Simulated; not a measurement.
Computed results, one entry a study.

### Energy and forces of P6_3/mmc (COD entry) Sr2MgAl3, size series (2352 atoms)

The cell holds 2352 atoms: 784 Sr, 392 Mg and 1176 Al. Cell: a = 44.589 Å, b = 44.589 Å, c = 40.560 Å, α = 90.0°, β = 90.0°, γ = 120.0°. It derives from Sr2MgAl3 (P6_3/mmc, COD entry), repeated 7×7×4. P6_3/mmc (COD entry) Sr2MgAl3 (cell 6.37, 6.37, 10.14, 90, 90, 120), 7 x 7 x 4 conventional cells; every coordinate displaced by a Gaussian of 0.08 A.

- method: Kohn-Sham DFT, PBE, PAW (set soft_2), localised support functions (medium) (and 3 further levels or steps)
- program: unnamed code
- settings of one run: cutoff 420 eV, 1×1×1 k-mesh, Fermi-Dirac occupations, smearing width 0.1 eV, threads 32, outputs asked (dos, forces, populations, stress, write_density, write_potential), repeats 1×1×1, support accuracy medium, density matrix full, support spacing 0.246777 Å, support radius 4.61496 Å, PAW set soft 2
- cost: 4 runs, 8 min in all on 1 × NVIDIA GB200 with 32 threads of Arm Neoverse V2, shared host (the runs of this entry)
- notes: One k-point samples the zone, so gaps and level spacings can miss the band edges. The program’s warnings: band table not solved further and symmetry auto disabled.
- free energy per atom: -1770.9025 eV/atom
- density: 2.614 g/cm³
- pressure: -4.174 GPa
- r.m.s. force component: 0.1993 eV/Å
- wall time of the 4 DFT runs: 8 min

518 levels are partly filled, by over 2 % (at Γ alone), as in a metal. With the cutoffs above, 99 % of Al atoms have 12, 99 % of Mg atoms have 12 and 99 % of Sr atoms have 16 bonded neighbours.

[Hosts, paths, dates, database ids (printed as entryN), source tags and the programs' standing remarks are cut or masked in the printed files.]
